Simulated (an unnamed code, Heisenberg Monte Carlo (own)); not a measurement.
# NaNiO2: checking a spin model with pencil and paper

Task: from a short table of exchange couplings for NaNiO2, derive the molecular field and what follows from it.

Calculated with the unnamed code; PBEsol with U = 6 eV on Ni d; plane-wave spin-polarised DFT, collinear, PAW, exchange couplings from one run's states; PAW set soft_1.

In doubt: couplings from runs with rigid moments are approximate, which bears on exchange couplings and what follows from them.

**1. Starting point**

The structure is trigonal, space group R-3m (No. 166). The conventional cell has a = 2.945 Å, b = 2.945 Å, c = 15.519 Å, α = 90.00°, β = 90.00°, γ = 120.00°. Nearest to Na lie 6 O at 2.33 Å. Nearest to Ni lie 6 O at 1.97 Å. Nearest to O lie 3 Ni at 1.97 Å and 3 Na at 2.33 Å. Farther neighbours and most contacts between anions are not listed.

Coordinates:

```cif
data_structure
_symmetry_space_group_name_H-M 'P 1'
_symmetry_Int_Tables_number 1
_cell_length_a 5.4452
_cell_length_b 5.4452
_cell_length_c 5.4452
_cell_angle_alpha 31.381
_cell_angle_beta 31.381
_cell_angle_gamma 31.381
_cell_volume 38.86
loop_
_atom_site_label
_atom_site_type_symbol
_atom_site_fract_x
_atom_site_fract_y
_atom_site_fract_z
_atom_site_occupancy
Na1 Na 0.50000 0.50000 0.50000 1
Ni2 Ni 0.00000 0.00000 0.00000 1
O3 O 0.26897 0.26897 0.26897 1
O4 O 0.73103 0.73103 0.73103 1
```

**2. What the run gave**

The input, input.yaml:

```yaml
crystal:
  lattice:
    - [1.4725919176, 0.85020134, 5.1728483878]
    - [-1.4725919176, 0.85020134, 5.1728483878]
    - [0.0, -1.70040268, 5.1728483878]
  atoms:
    - { symbol: Na, position: [0.5, 0.5, 0.5] }
    - { symbol: Ni, position: [0.0, 0.0, 0.0], spin: 1.2 }
    - { symbol: O, position: [0.26896567, 0.26896567, 0.26896567] }
    - { symbol: O, position: [0.73103433, 0.73103433, 0.73103433] }
magnetization:
  spin_polarized: true
kpoints:
  mp_grid: { grid: [10, 10, 10] }
  band_path:
    path:
      - [0.0, 0.0, 0.0]
      - [0.5, 0.5, 0.5]
      - [0.8153242001, 0.1846757999, 0.5]
      - [0.5, -0.1846757999, 0.1846757999]
      - [0.5, 0.0, 0.0]
      - [0.0, 0.0, 0.0]
      - [0.3423379, -0.3423379, 0.0]
    npoints: 11
hamiltonian:
  xc: pbesol
  hubbard:
    sites: [{ species: Ni, l: d, u_eff: 6.0, starting_ns: occupation_matrices }]
    projectors: ortho-atomic
  pseudopotentials: { kind: paw, paw: { folder: soft_1 }, xc_functional: pbe }
scf:
  occupations: { method: fermi_dirac, width: 0.05 }
  lower_state_search: "off"
output:
  write_bands: true
  eigenstates:
    nscf_kmesh: { grid: [10, 10, 10] }
    top_band: c40
    exchange_couplings: { magnetic: [{ species: Ni }] }
checkpoint:
  read: ground.run
```

Launch:

```
$ dft run input.yaml --threads 4 --pin off --max-ram 8192MiB --backend cpu --events-out ev --progress --plain --runs-dir out
```

Numbers of over 12 decimals in the logs are rounded to 6 here.

What it wrote:

```text
Warning: checkpoint.read: basis.fft_grid_basis: the saved state records [[1, -1, 0], [0, 1, 0], [0, -1, 1]]; without it this run's FFT boxes would lie on [[1, 0, -1], [0, 1, -1], [0, 0, 1]]; this run lays them on the saved basis, on which the saved density and orbitals are stored
[...]
k-point 0 ↑: bands = [... 16 lower, 7.9070, 8.0479, 8.0479, 9.8418, 9.8418, 13.4816, 17.3842, 19.5689, ... 1 higher]
  k-point 1 ↑: bands = [... 16 lower, 7.7215, 7.9965, 8.0132, 9.4798, 9.7807, 13.9746, 17.8008, 19.7142, ... 1 higher]
  k-point 2 ↑: bands = [... 16 lower, 7.2938, 7.8235, 8.0592, 8.7151, 9.6881, 15.0991, 18.6247, 20.1193, ... 1 higher]
  k-point 115 ↓: bands = [... 16 lower, 7.4929, 7.7034, 7.7034, 12.4086, 12.4086, 15.5060, 16.1825, 19.1111, ... 1 higher]
Occupation matrices written to <dir>
[key lines of the parts left out:]
SCF converged after 16 iterations
Magnetization: 1.0000 μB (20.0000 up, 19.0000 down)
Free energy (F): -8399.716269 eV
Fermi energy:    9.200232 eV
```

The job ended after 1.7 min (4 threads of Intel Xeon Platinum 8488C (Sapphire Rapids), shared host; peak memory 1.4 GiB; 6.7 min of CPU time).

This run about the ferromagnetic state, at constrained moments, gave the couplings below. The convention is E = −Σ J_ij e_i·e_j over ordered pairs of unit vectors, so every pair counts twice and J > 0 favours parallel moments. The Ni atoms that carry the moments see the same couplings, so one of them stands for all; s is +1 for neighbours whose moment is parallel in this state and −1 for opposed ones.

| distance (Å) | neighbours z | s | J (meV) |
| --- | --- | --- | --- |
| 2.95 | 6 | +1 | 4.38 |
| 5.10 | 6 | +1 | -0.129 |
| 5.45 | 6 | +1 | -0.00445 |
| 5.89 | 6 | +1 | 3.99 |
| 6.19 | 6 | +1 | 0.602 |

Shells beyond 6.19 Å are left out: from this cut on the running sum stays, over the next shells, within 2.5 % of the sum out to 11.6 Å, so closeness to the program's value is partly built in; the exercise shows the formula.

**3. The molecular field**

In mean field each spin sees h = 2 J₀ m along its own direction, with J₀ = Σ z s J (the 2 comes from counting each pair twice). For classical unit spins m = coth x − 1/x with x = h/k_BT, which is x/3 for small x, so order sets in at k_BT = 2 J₀/3.

| distance (Å) | z × s × J | term (meV) | running J₀ (meV) | 2 J₀/3k_B (K) |
| --- | --- | --- | --- | --- |
| 2.95 | 6 × (+1) × (4.38) | 26.3 | 26.3 | 203 |
| 5.10 | 6 × (+1) × (-0.129) | -0.774 | 25.5 | 197 |
| 5.45 | 6 × (+1) × (-0.00445) | -0.0267 | 25.5 | 197 |
| 5.89 | 6 × (+1) × (3.99) | 23.9 | 49.4 | 382 |
| 6.19 | 6 × (+1) × (0.602) | 3.61 | 53.0 | 410 |

With k_B = 0.08617 meV/K: T = 2 × 53.03 / (3 × 0.08617) = 410 K. The program, summing all shells, gives 412 K.

**4. Spin waves**

A small precession e_i ∝ exp(iq·R_i) about the ferromagnet obeys ħω(q) = (2g/μ)[J(0) − J(q)], without damping, with g = 2, μ = 0.9997 the moment in Bohr magnetons that a rotation carries, and J(q) = Σ J cos(q·R). At the point S0, q = (0.342, -0.342, 0.000) in fractions of the reciprocal vectors:

| distance (Å) | z | Σ cos(q·R) | (z − Σ cos) × J (meV) |
| --- | --- | --- | --- |
| 2.95 | 6 | -2.99 | 39.4 |
| 5.10 | 6 | 5.94 | -0.00735 |
| 5.45 | 6 | -0.19 | -0.0276 |
| 5.89 | 6 | -2.96 | 35.7 |
| 6.19 | 6 | 0.40 | 3.37 |

The sum is 78.5 meV, so ħω = 4 × 78.46 / 0.9997 = 314 meV. The program's branch has 315 meV there.

**5. Energies of other orders**

The energy of a collinear order is −Σ z s J a spin, with the signs s of that order. Summed by program over every pair out to 11.6 Å, against the free energies of self-consistent runs at a smearing of 0.05 eV (meV a magnetic atom, above «ferro +»; q in fractions of the reciprocal vectors of the smallest cell):

| typed order | from the couplings | self-consistent | largest moment (μB) |
| --- | --- | --- | --- |
| antiferro q=(1/2,1/2,1/2) +− | 8.36 | 9.14 | 1.22 |
| antiferro q=(0,1/2,1/2) +− | 34.5 | 44.6 | 1.23 |
| antiferro q=(0,0,1/2) +− | 40.8 | 48.0 | 1.23 |

**6. Results**

```
J₀ from the table                        : 53.0 meV
mean-field temperature by hand           : 410 K
mean-field temperature of the program    : 412 K
magnon at S0, by hand and by the program : 314 and 315 meV
```

What this shows: The table gives J₀ = 53.0 meV and a mean-field temperature of 410 K, 0.35 % from the program's value. Summed by distance, the neighbours at 2.95 Å support the order most, with 26.3 meV. The couplings miss the energies of the other orders by up to 23 %; leaving out the last 1 Å of pairs moves the sums by up to 0.248 meV. Fluctuations lower the estimate: 321 K by Tyablikov and 302 K by Monte Carlo (own code), smoothed heat-capacity peak, against 412 K in mean field.

What this leaves open: In sibling runs with other settings (the kind of rotation, the Hubbard U and strain; 1 of 12 at rigid moments) the mean-field temperature, where this order stays the lowest by its couplings, runs from 309 to 520 K; it is not, or not firmly, in 1 (U = 0). This exercise is set only for crystals whose listed pairs give the program's mean-field value within 4 %, so that agreement is no test of the method. Temperatures are for classical spins of fixed length. The cell is a computed entry of a database, at its computed volume; whether it is the phase that this substance takes at low temperature was not checked, so the results belong to this structure alone. The program's own search for lower states was off in the run that this rests on. This state has no gap, for one spin at least. Whether the real crystal is a metal was not checked: correlation or a distortion that this level or cell lacks can open a gap in such compounds, and a U can create order in a metal.

[Logs and program files are shortened in this print: banners, set-up blocks, solver, clock and traceback lines can be left out without a mark of their own.]

[Logs are printed without paths, hosts, clocks, repeated set-up lines and the standing remarks that a program may print on its own settings, such as how far it seeks lower states.]

[Hosts, paths, dates, database ids (printed as entryN), source tags and the programs' standing remarks are cut or masked in the printed files.]

[Where a cell is said to come from a database of computed structures, the database is the Materials Project.]
